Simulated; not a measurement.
# V_Cd-V_Se (−2) in a 72-atom cell of CdSe (P6_3mc), part 2 of 2

Aim: the structure, spin and electronic states of V_Cd-V_Se in CdSe (P6_3mc) with charge −2. The model is a cell of 72 host atoms with 1 Cd and 1 Se taken out.

Plane-wave PAW DFT, r2SCAN and PBEsol; relaxation and single points of a defect supercell at fixed charge in a uniform background.

So far: Starting point; Relaxing the atoms, r2SCAN.

**3. Single point on the relaxed structure**

Level of this step: plane-wave PAW DFT, r2SCAN; single point of a charged defect supercell on the structure relaxed with r2SCAN; PAW set soft_1.

Defect states can disperse in a cell of this size, so the energy is taken again at a 2×2×2 shifted mesh, on the relaxed structure. This run also reports how far each state near the gap is spread.

The sampling is now a 2×2×2 shifted mesh.

qm2.point/input.yaml

```yaml
crystal:
  checkpoint: "../qm2.relax.run"
  host: checkpoint
total_charge: -2
basis:
  ecutwfc: 500
  xc_grid: 2
hamiltonian:
  xc: r2scan
  pseudopotentials: { kind: paw, paw: { folder: soft_1 } }
kpoints:
  mp_grid: { grid: [2, 2, 2], shift: [0.5, 0.5, 0.5] }
scf:
  occupations: { method: fermi_dirac, width: 0.01 }
  max_iter: 80
output:
  forces: true
  eigenvalues: true
  charged_corrections:
    epsilon: [8.02, 8.02, 8.09]
    static_epsilon: [11.43, 11.43, 12.09]
    defect_position: [0.5, 0.666667, 0.469]
  eigenstates: { localisation: true }
  populations: true
  band_densities: [{ bands: [v1, v1] }, { bands: [c1, c1] }]
  write_density: true
  write_potential: true
  volumetric_format: npy
checkpoint:
  read: "../qm2.relax.run"
  write: "../qm2.point.run"
  compress: false
  write_wavefunctions: false
  write_every: 100000
```

Command:

```console
> dft run input.yaml --threads 32 --pin off --max-ram 56524MiB --backend cuda --events-out ev --progress --plain --runs-dir out --max-vram 78GiB
```

What it wrote:

```text
crystal.checkpoint: the structure is that of <dir>, a `relax` run, at its step 8: its result, under r2scan at a charge of -2 e; 70 atoms read, 0 with a starting moment; crystal.structure_sha256 for th [...]
[...]
Crystal: 70 atoms, lattice volume = 2079.577 Å³
Basis set: ecut = 500 eV, 52785 PW (Γ), exchange–correlation on 192×192×216 points (8 copies of the dense FFT grid, shifted against one another)
Bands: 758, of which v1, the nominal top of the filled ones, is band 631 counted from 1 (630 counted from 0)
[...]
SCF iter   2: F=—  HF=-481159.515100 eV  |F-HF|=—  |Δ(HF+E_count)|=   1.02e-2  Δρ=4.09e-4  dr2=3.88e-3  dr2_τ=5.36e-5  ethr=1.19e-6  ⟨swp⟩=2.8  Hψ=3793  notcnv=0
[...]
SCF iter   6: F=—  HF=-481159.531022 eV  |F-HF|=—  |Δ(HF+E_count)|=   2.21e-6  Δρ=2.94e-6  dr2=3.32e-7  dr2_τ=8.74e-9  ethr=2.95e-10  ⟨swp⟩=2.0  Hψ=4996  notcnv=0
SCF iter   7: F=-481159.531022 eV  HF=-481159.531022 eV  |F-HF|=1.29e-8  |Δ(HF+E_count)|=   1.67e-8  Δρ=1.22e-6  dr2=4.55e-8  dr2_τ=1.15e-9  ethr=7.92e-12  ⟨swp⟩=12.5  Hψ=32365  notcnv=0
SCF 1 converged in 7 iterations: F = -481159.531022 eV  dr2 = 4.55e-8
[...]
SCF converged after 7 iterations
[...]
--- Löwdin populations: 70 sites ---
[...]
spilling = 0.005186 (of n_electrons = 1262.000000)
--- Band densities, each state counted as filled ---
[...]
```

It took 12 s on 1 × NVIDIA GB200 with 32 threads of Arm Neoverse V2, shared host; peak memory 5.8 GiB.

Under r2SCAN at a 2×2×2 shifted mesh the largest force component on this structure is 0.04 eV/Å.

States next to the filling edge at the first k-point, on the run's own zero (eigenstates.tsv). The participation number counts the atoms that a state is spread over, of 70; bands count from 0.

| spin | band | energy (eV) | occupation | participation | largest share on | share |
| --- | --- | --- | --- | --- | --- | --- |
| both | 625 | 5.940 | 2.00 | 40.0 | Se12 | 0.05 |
| both | 626 | 5.971 | 2.00 | 38.7 | Se36 | 0.07 |
| both | 627 | 6.021 | 2.00 | 38.8 | Se12 | 0.07 |
| both | 628 | 6.083 | 2.00 | 27.0 | Se38 | 0.10 |
| both | 629 | 6.247 | 2.00 | 13.3 | Se38 | 0.18 |
| both | 630 | 6.300 | 2.00 | 10.8 | Se36 | 0.21 |
| both | 631 | 8.386 | 0.00 | 25.4 | Cd67 | 0.13 |
| both | 632 | 8.581 | 0.00 | 14.9 | Cd43 | 0.19 |
| both | 633 | 8.963 | 0.00 | 35.7 | Cd41 | 0.09 |
| both | 634 | 9.185 | 0.00 | 54.4 | Cd17 | 0.04 |
| both | 635 | 9.326 | 0.00 | 57.7 | Cd67 | 0.04 |

Under r2SCAN at the first k-point of a 2×2×2 shifted mesh, the highest filled state is spread over 11 of 70 atoms, and the lowest empty one, 2.09 eV above it, is spread over 25 of 70 atoms.

**4. Single point, PBEsol**

PBEsol on the same structure is run to see how far the result rests on the functional, though not on the errors that semilocal functionals share; the sampling changes too, to one point at (¼, ¼, ¼), so differences hold both changes. This run also reports how far each state near the gap is spread.

The sampling is now one point at (¼, ¼, ¼).

qm2.pbesol/input.yaml

```yaml
crystal:
  checkpoint: "../qm2.relax.run"
  host: checkpoint
total_charge: -2
basis:
  ecutwfc: 420
  xc_grid: 2
hamiltonian:
  xc: pbesol
  pseudopotentials: { kind: paw, paw: { folder: soft_1 }, xc_functional: pbe }
kpoints:
  mp_grid: { grid: [1, 1, 1], shift: [0.25, 0.25, 0.25] }
scf:
  occupations: { method: fermi_dirac, width: 0.01 }
  max_iter: 80
output:
  forces: true
  eigenvalues: true
  charged_corrections:
    epsilon: [8.02, 8.02, 8.09]
    static_epsilon: [11.43, 11.43, 12.09]
    defect_position: [0.5, 0.666667, 0.469]
  eigenstates: { localisation: true }
  populations: true
checkpoint:
  write: "../qm2.pbesol.run"
  compress: false
  write_wavefunctions: false
  write_every: 100000
```

What it wrote:

```text
[...]
Crystal: 70 atoms, lattice volume = 2079.577 Å³
Basis set: ecut = 420 eV, 40691 PW (Γ), exchange–correlation on 180×180×192 points (8 copies of the dense FFT grid, shifted against one another)
Bands: 758, of which v1, the nominal top of the filled ones, is band 631 counted from 1 (630 counted from 0)
[...]
SCF iter   2: F=—  HF=-476317.647007 eV  |F-HF|=—  |Δ(HF+E_count)|=    1.78e1  Δρ=1.89e-2  dr2=5.60e0  ethr=3.10e-3  ⟨swp⟩=3.0  Hψ=1169  notcnv=0  defer=119
[...]
SCF iter  10: F=—  HF=-476315.102618 eV  |F-HF|=—  |Δ(HF+E_count)|=   2.09e-6  Δρ=2.79e-6  dr2=3.47e-7  ethr=1.73e-10  ⟨swp⟩=2.0  Hψ=1130  notcnv=0  defer=119
SCF iter  11: F=-476315.102618 eV  HF=-476315.102618 eV  |F-HF|=6.52e-8  |Δ(HF+E_count)|=   3.92e-7  Δρ=1.47e-6  dr2=7.09e-8  ethr=7.92e-12  ⟨swp⟩=11.0  Hψ=4038  notcnv=0
SCF 1 converged in 11 iterations: F = -476315.102618 eV  dr2 = 7.09e-8
[...]
SCF converged after 11 iterations
Free energy (F): -476315.102618 eV
[...]
--- Löwdin populations: 70 sites ---
[...]
spilling = 0.005768 (of n_electrons = 1262.000000)
[...]
```

The job ended after 4 s (1 × NVIDIA GB200 with 32 threads; peak memory 2 GiB).

Under PBEsol at one point at (¼, ¼, ¼) the largest force component on this structure is 0.08 eV/Å.

Under PBEsol at one point at (¼, ¼, ¼), the highest filled state is spread over 11 of 70 atoms, and the lowest empty one, 1.68 eV above it, is spread over 33 of 70 atoms.

From the caveats of place-levels on the r2SCAN run of this state at a 2×2×2 shifted mesh, each cut to its opening words:

- charge −2: it parts from the run at its places by a charge that spreads by about 3.3 Å along one vector (2 Å or more is wide), by its potential at epsilon [8.02, 8.02, [...]
- charge −2: its displacements don't fall off away from the defect: farther atoms stand 0.042 Å off the host's places

**5. What came out**

- charge: −2
- total moment: none, the run has no spin polarisation
- energy gained in the first finished relaxation of this state as set up: 2.14 eV, from the randomly displaced start
- largest displacement from the ideal sites (r2SCAN): 0.76 Å
- atoms nearest to the centre (r2SCAN): Cd 2.78, Cd 2.82, Cd 2.86, Se 3.17, Se 3.18, Se 3.20 Å
- highest filled state at the first k-point (r2SCAN, 2×2×2 shifted mesh): spread over 11 of 70 atoms
- lowest empty state at the first k-point (r2SCAN, 2×2×2 shifted mesh): 2.09 eV above it, spread over 25 of 70 atoms
- highest filled state at the first k-point (PBEsol, one point at (¼, ¼, ¼)): spread over 11 of 70 atoms
- lowest empty state at the first k-point (PBEsol, one point at (¼, ¼, ¼)): 1.68 eV above it, spread over 33 of 70 atoms

What this shows: At charge −2 the cell relaxes by 2.14 eV from its start (a figure that depends in part on that start) in its first finished relaxation; after the last one (r2SCAN) atoms stand up to 0.76 Å from the ideal sites; at the first k-point (r2SCAN, 2×2×2 shifted mesh) the highest filled state is spread over 11 of 70 atoms and the lowest empty one lies 2.09 eV above it. place-levels (r2SCAN) holds charge −2 at 0 μB (lowest) and 2 μB (1.55 eV over the lowest), and puts (−1/−2) at 0.90 eV (no change of the lowest state) above the valence top, with a gap of 1.10 eV. The energy fell by 2.143 eV from the randomly displaced start; against the sites as typed, Cd41 ends farthest off, by 0.76 Å, once the mean shift is taken out. Against a neutral run at the same places, place-levels reads the difference in charge as wide (3.31 Å where it is widest against the cell, wide from 1.95 Å); the carrier so read can be that of either run. What this leaves open (r2SCAN results): r2SCAN makes the gap too small and tends to spread out bound carriers; spin–orbit coupling, which can matter with heavy atoms, is left out.

[Logs are printed without paths, hosts, clocks, repeated set-up lines and the standing remarks that a program may print on its own settings, such as how far it seeks lower states.]

[Hosts, paths, dates, database ids (printed as entryN), source tags and the programs' standing remarks are cut or masked in the printed files.]

[A defect's name tells the site on which it was built; relaxed atoms can leave that site.]

[For some hosts the program warned that the k-mesh of the response run may be too coarse for force constants and the static dielectric constant; such warnings are not shown here.]
